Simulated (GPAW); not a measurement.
# MgTe: what the settings do to the optical spectrum, part 2 of 2

Aim: to see which settings the spectrum of MgTe depends on, and what each costs.

GPAW 26.7.0; DFT, LDA, plane-wave PAW (GPAW data sets), scalar-relativistic, RPA, optical limit.

So far, electronic dielectric constant ε∞, mean over x, y and z (by symmetry where fewer were run): step 4 (dielectric function, RPA) 5.29.

### Step 8. Local-field cutoff, 20 eV

Local fields come from the short-wavelength part of the response; the cutoff sets how many plane waves describe it.

df.py reads:

```python
from gpaw.response.df import DielectricFunction

df = DielectricFunction('full.gpw', frequencies={'type': 'nonlinear', 'domega0': 0.03, 'omega2': 8},
                        ecut=20,
                        eta=0.2,
                        nbands=76,
                        txt='df.txt')
for direction in ['z']:
    df.get_dielectric_function(xc='RPA', direction=direction, filename=f'df_{direction}.csv')
```

On the command line:

```
> OMP_NUM_THREADS=1 python df.py
```

Numbers of over 12 decimals in the logs are rounded to 6 here.

Output:

```text
Using integrator: PointIntegrator
NonLinearFrequencyDescriptor(from 0.000 to 106.549 eV, 546 points)
Nonperiodic BCs:  [False False False]
Using integrator: PointIntegrator
NonLinearFrequencyDescriptor(from 0.000 to 106.549 eV, 546 points)
Nonperiodic BCs:  [False False False]

Calculating chi0 body with:
    Ground state adapter containing:
    Number of spins: 1
    Number of kpoints: 864
    Number of irreducible kpoints: 100
    Number of completely occupied states: 16
    Number of partially occupied states: 16

    Linear response parametrization:
    q_c: [0.0, 0.0, 0.0]
[...]
Calculating chi0 optical extensions with:
    Ground state adapter containing:
    Number of spins: 1
    Number of kpoints: 864
    Number of irreducible kpoints: 100
    Number of completely occupied states: 16
    Number of partially occupied states: 16

    Linear response parametrization:
    Number of frequency points: 546
    Planewave cutoff: 20.0
    Number of bands: 76
    Number of planewaves: 23
    Broadening (eta): 0.2
Integrating chi0 head and wings.

Symmetries of q_c:
    Direct symmetries (Uq -> q): 6
    Indirect symmetries (TUq -> q): 6
In total 12 allowed symmetries.

100 groups of equivalent kpoints. 88.425926% reduction.

Integral kind: spectral function wings
```

Elapsed: 73 s, on 1 thread of Arm Neoverse V1, shared host; peak memory 0.26 GiB.

Numbers from this step:

```
main peak of Im epsilon, E along z                : 4.371 eV
centre of weight of the main loss peak, E along z : 13.26 eV
electronic dielectric constant ε∞ along z         : 5.433
```

The local-field cutoff is low, so local fields may not be converged.

The runs together. Table of Im ε by photon energy; read off at these points:

```
photon energy (eV)  base run  local-field cutoff, 20 eV
              0.00         0                          0
              0.50    0.0410                     0.0410
              1.00    0.0905                     0.0905
              1.50     0.165                      0.165
              2.00     0.329                      0.329
              2.50     0.863                      0.866
              3.00      1.45                       1.45
              3.50      3.72                       3.75
              4.00      8.81                       8.81
              4.38      10.8                       10.7
              4.50      10.0                       9.91
              5.00      7.12                       7.03
              5.50      6.21                       6.18
              6.00      5.59                       5.63
              6.50      4.55                       4.60
              7.00      4.35                       4.40
              7.50      3.32                       3.36
              8.00      2.88                       2.92
              8.50      2.18                       2.20
              9.00      1.57                       1.59
              9.50      1.49                       1.50
             10.00      1.09                       1.10
             10.50     0.994                       1.00
             11.00     0.730                      0.735
             11.50     0.629                      0.635
             12.00     0.584                      0.588
             12.50     0.452                      0.453
             13.00     0.441                      0.443
             13.50     0.360                      0.364
             14.00     0.340                      0.343
             14.50     0.312                      0.315
             15.00     0.316                      0.320
             15.50     0.339                      0.343
             16.00     0.313                      0.317
             16.50     0.270                      0.275
             17.00     0.286                      0.296
             17.50     0.267                      0.277
             18.00     0.273                      0.281
             18.50     0.255                      0.263
             19.00     0.253                      0.262
             19.50     0.249                      0.258
```

ε∞ along z stays at 5.43 and the main peak along z stays at 4.37 eV, at about the same cost with the bands' step included (this step alone took 73 s, against 75 s). The two runs hold different numbers of directions, so their times don't compare closely.

### Step 9. Long-range kernel, α = 0.2 with scissors of 0.5 eV

The long-range kernel −α/q² adds an attraction of electron and hole with one typed parameter; it suits continuum excitons, not bound series.

This step: DFT, LDA, plane-wave PAW (GPAW data sets), scalar-relativistic, linear-response TDDFT with the long-range kernel, α = 0.2, optical limit (GPAW 26.7.0).

df.py reads:

```python
from gpaw.response.df import DielectricFunction

df = DielectricFunction('full.gpw', frequencies={'type': 'nonlinear', 'domega0': 0.03, 'omega2': 8},
                        ecut=30,
                        eta=0.2,
                        nbands=76,
                        eshift=0.5,
                        txt='df.txt')
for direction in ['x']:
    df.get_dielectric_function(xc='LR0.2', direction=direction, filename=f'df_{direction}.csv')
```

On the command line:

```
> OMP_NUM_THREADS=1 python df.py
```

Output:

```text
Using integrator: PointIntegrator
NonLinearFrequencyDescriptor(from 0.000 to 106.549 eV, 546 points)
Nonperiodic BCs:  [False False False]
Using integrator: PointIntegrator
NonLinearFrequencyDescriptor(from 0.000 to 106.549 eV, 546 points)
Nonperiodic BCs:  [False False False]

Calculating chi0 body with:
    Ground state adapter containing:
    Number of spins: 1
    Number of kpoints: 864
    Number of irreducible kpoints: 100
    Number of completely occupied states: 16
    Number of partially occupied states: 16

    Linear response parametrization:
    q_c: [0.0, 0.0, 0.0]
[...]
Calculating chi0 optical extensions with:
    Ground state adapter containing:
    Number of spins: 1
    Number of kpoints: 864
    Number of irreducible kpoints: 100
    Number of completely occupied states: 16
    Number of partially occupied states: 16

    Linear response parametrization:
    Number of frequency points: 546
    Planewave cutoff: 30.0
    Number of bands: 76
    Number of planewaves: 43
    Broadening (eta): 0.2
Integrating chi0 head and wings.

Symmetries of q_c:
    Direct symmetries (Uq -> q): 6
    Indirect symmetries (TUq -> q): 6
In total 12 allowed symmetries.

100 groups of equivalent kpoints. 88.425926% reduction.

Integral kind: spectral function wings
```

The job ended after 75 s (1 thread; peak memory 0.27 GiB).

This step gave:

| Item | Value |
| --- | --- |
| electronic dielectric constant ε∞ along x | 5.127 |
| main peak of Im epsilon, first axis | 4.879 eV |
| centre of weight of the strongest loss peak in the window | 13.86 eV |

The runs together. Im ε against photon energy; read off at these points:

```
photon energy (eV)  base run  long-range kernel, α = 0.2 with scissors of 0.5 eV
              0.00         0                                                   0
              0.50    0.0358                                              0.0295
              1.00    0.0781                                              0.0632
              1.50     0.138                                               0.107
              2.00     0.248                                               0.174
              2.50     0.597                                               0.305
              3.00      1.35                                               0.733
              3.50      2.89                                                1.70
              4.00      6.78                                                3.80
              4.50      10.1                                                8.85
              4.89      8.88                                                11.5
              5.00      7.91                                                11.1
              5.50      6.08                                                7.74
              6.00      5.78                                                5.98
              6.50      5.03                                                5.59
              7.00      4.27                                                4.80
              7.50      3.38                                                4.00
              8.00      2.99                                                3.19
              8.50      2.29                                                2.80
              9.00      1.86                                                2.15
              9.50      1.50                                                1.75
             10.00      1.13                                                1.42
             10.50     0.894                                                1.08
             11.00     0.730                                               0.858
             11.50     0.552                                               0.705
             12.00     0.454                                               0.535
             12.50     0.471                                               0.444
             13.00     0.462                                               0.463
             13.50     0.419                                               0.455
             14.00     0.347                                               0.414
             14.50     0.329                                               0.344
             15.00     0.385                                               0.330
             15.50     0.338                                               0.384
             16.00     0.324                                               0.337
             16.50     0.310                                               0.325
             17.00     0.283                                               0.311
             17.50     0.271                                               0.284
             18.00     0.261                                               0.272
             18.50     0.252                                               0.262
             19.00     0.251                                               0.254
             19.50     0.243                                               0.253
```

ε∞ along x goes from 5.22 to 5.13, the main peak goes from 4.46 to 4.88 eV and the centre of weight of the strongest loss peak goes from 13.3 to 13.9 eV, at about the same cost with the bands' step included (this step alone took 75 s, against 75 s). Kernel and scissors change together here, so their effects are mixed. The two runs hold different numbers of directions, so their times don't compare closely.

### Step 10. Cost and result

Missteps, static runs and runs along another axis are left out of this table.

Times include the step that made the bands; memory is that of the last step alone.

Times are for 1 thread of Arm Neoverse V1, shared host. Results by setting:

```
no.                                                 run  electronic dielectric constant ε∞ along x  main peak of Im epsilon, first axis (eV)    time  memory (GiB)
  1                            dielectric function, RPA                                      5.218                                     4.455  14 min          0.27
  2                                         ALDA kernel                                      5.578                                     4.407  14 min          0.61
  3                                         fewer bands                                      5.185                                     4.456  14 min          0.27
  4  long-range kernel, α = 0.2 with scissors of 0.5 eV                                      5.127                                     4.879  14 min          0.27
```

### Step 11. Results

```
electronic dielectric constant ε∞, mean over x, y and z (by symmetry where fewer were run) (RPA) : 5.29
main peak of Im epsilon, first axis                                                              : 4.46 eV
centre of weight of the strongest loss peak in the window, first axis                            : 13.3 eV
```

**Reading.** ε∞, missteps apart, moves most in “ALDA kernel, E ∥ x” (+7 %) and “long-range kernel, α = 0.2 with scissors of 0.5 eV, E ∥ x” (-2 %). It changes by under 1 % in “fewer bands, E ∥ x” and “local-field cutoff, 20 eV, E ∥ z”. On the mesh the gap is 2.33 eV and the least direct gap 2.33 eV. Across the runs of step 10 the electronic dielectric constant ε∞ along x runs from 5.13 (long-range kernel, α = 0.2 with scissors of 0.5 eV) to 5.58 (ALDA kernel). In the base spectrum excitons and phonon-assisted transitions are missing; LDA gaps are as a rule too small, which pulls the onset down and ε∞ up. Long-range and bootstrap kernels model the attraction of electron and hole only roughly. Spin-orbit coupling is left out although heavy atoms are present. The sum runs over mesh points, so small or evenly spaced maxima can still be ripples of the mesh.

[Machine, clock and banner lines and Python warnings are left out of the logs.]

[Logs are printed without paths, hosts, clocks, repeated set-up lines and the standing remarks that a program may print on its own settings, such as how far it seeks lower states.]

[Hosts, paths, dates, database ids (printed as entryN), source tags and the programs' standing remarks are cut or masked in the printed files.]
